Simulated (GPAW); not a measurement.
An input for GPAW 26.7.0 (RbBr (Pm-3m)):

```python
import json
import numpy as np
from gpaw.mpi import world
from gpaw import GPAW

calc = GPAW('gs.gpw').fixed_density(kpts={'size': (6, 6, 6), 'gamma': True},
    nbands=98,
    convergence={'bands': 84},
    txt='nscf.txt')
calc.write('full.gpw', mode='all')
res = {}
kpts = calc.get_ibz_k_points()
res['kpts'] = kpts
res['eigenvalues'] = [calc.get_eigenvalues(kpt=k) for k in range(len(kpts))]
res['n_electrons'] = calc.get_number_of_electrons()

if world.rank == 0:
    with open('result.json', 'w') as f:
        json.dump(res, f, default=lambda x: x.tolist())
```

```sh
mpirun -n 4 gpaw python run.py
```

The stored states that it reads are on a 6×6×6 mesh. It takes space group Pm-3m (No. 221, cubic). The conventional cell has a = 4.126 Å, b = 4.126 Å, c = 4.126 Å, α = 90.00°, β = 90.00°, γ = 90.00°. Nearest to Rb lie 8 Br at 3.57 Å. Nearest to Br lie 8 Rb at 3.57 Å. Farther neighbours and most contacts between anions are not listed.

Question: How long will it take on 4 MPI ranks of Arm Neoverse V1, shared host, and how much memory?

It took 19 s; on shared hardware allow 9.7 s to 39 s. Peak host memory was 0.69 GiB.

[Paths, hosts, dates, memory and timing lines, banners, echoed tables and standing remarks are left out of the program output.]

[Logs are printed without paths, hosts, clocks, repeated set-up lines and the standing remarks that a program may print on its own settings, such as how far it seeks lower states.]

[Runs of the session that timed out or met a known fault of the program may be left out.]

[Hosts, paths, dates, database ids (printed as entryN), source tags and the programs' standing remarks are cut or masked in the printed files.]
